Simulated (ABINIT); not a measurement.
# C (Diamond): shift of the fundamental gap against temperature, fitted and tested on a withheld row

System: C (Diamond), 2 C in the cell, space group Fd-3m. Cell as run: a = 2.522, b = 2.522, c = 2.522 Å, angles 60.0, 60.0, 60.0°, 2 atoms. From the study “C (Diamond): electron–phonon self-energy of the band edges in ABINIT”.

Method: DFT PBE, scalar-relativistic, plane waves, PseudoDojo norm-conserving pseudopotentials (ABINIT 10.8.3). Settings shared by all rows: cutoff 41 Ha, 32×32×32 k-mesh, fixed occupations, 4×4×4 q-mesh, fine mesh 32×32×32, 14 bands, sternheimer 1, zcut 0.01 eV, froehlich correction on.

Non-adiabatic Allen-Heine-Cardona theory, fixed cell.

The table, with one value held back:

```tsv
temperature (K)	shift of the fundamental gap (meV)
0	-329
100	-330
200	-332
300	-337
400	?
500	-368
600	-392
700	-420
800	-452
```

Fit the rows given and predict the shift of the fundamental gap at temperature = 400 K.

**Law.** In a one-oscillator model the gap shift follows the Bose–Einstein number n = 1/(exp(Θ/T) − 1). A scan over Θ on the fitted rows gives the least misfit at Θ = 1390 K, and the rest is a straight line in n. In symbols, ΔE = c0 + c1 n, with shift of the fundamental gap in meV.

**Fit.** Least squares on 8 rows: the means are 0.0698713 for n and -370 for the value; the sums about the means are Sxx = 0.0482997 and Sxy = -27.3798. So c1 = Sxy/Sxx = -566.87 and c0 = -370 − c1 × 0.0698713 = -330.39.

```tsv
temperature (K)	n	computed	fit	computed − fit
0	0	-329	-330.4	1.4
100	9.190e-7	-330	-330.4	0.4
200	9.596e-4	-332	-330.9	-1.1
300	0.0098177	-337	-336.0	-1.0
500	0.066142	-368	-367.9	-0.1
600	0.10939	-392	-392.4	0.4
700	0.15913	-420	-420.6	0.6
800	0.21353	-452	-451.4	-0.6
```

An adiabatic single oscillator would have c0 = c1/2 = -283 meV; the fit has c0 = -330 meV, close to that.

**Prediction.** At temperature = 400 K, n = 0.031951, so the law predicts -348.5 meV. The computed value is -350 meV, 1.5 below the prediction (0.4 % of it). The row lies between fitted rows, so this is an interpolation. The miss is 1.9 times the rms residual of the fit, 0.8.

Wall times in the study that this comes from, which may hold more runs than are used here (ABINIT, PBE, C, 2 atoms, cutoff 41 Ha, q-mesh 4×4×4), all on 4 MPI ranks of Intel Xeon at 2.80GHz (Skylake/Cascade Lake), shared host:

| run | k-mesh | dense mesh | wall time |
| --- | --- | --- | --- |
| phonons and first-order potentials by linear response | 8×8×8 | – | 9.2 min |
| electron-phonon self-energy | 32×32×32 | 32×32×32 | 6 min |

Each time is that of one step. Some steps read the files of earlier runs, which need not all be listed here.

[Launcher and loader lines and one remark on files are left out of these logs.]

[Logs are printed without paths, hosts, clocks, repeated set-up lines and the standing remarks that a program may print on its own settings, such as how far it seeks lower states.]

[Hosts, paths, dates, database ids (printed as entryN), source tags and the programs' standing remarks are cut or masked in the printed files.]
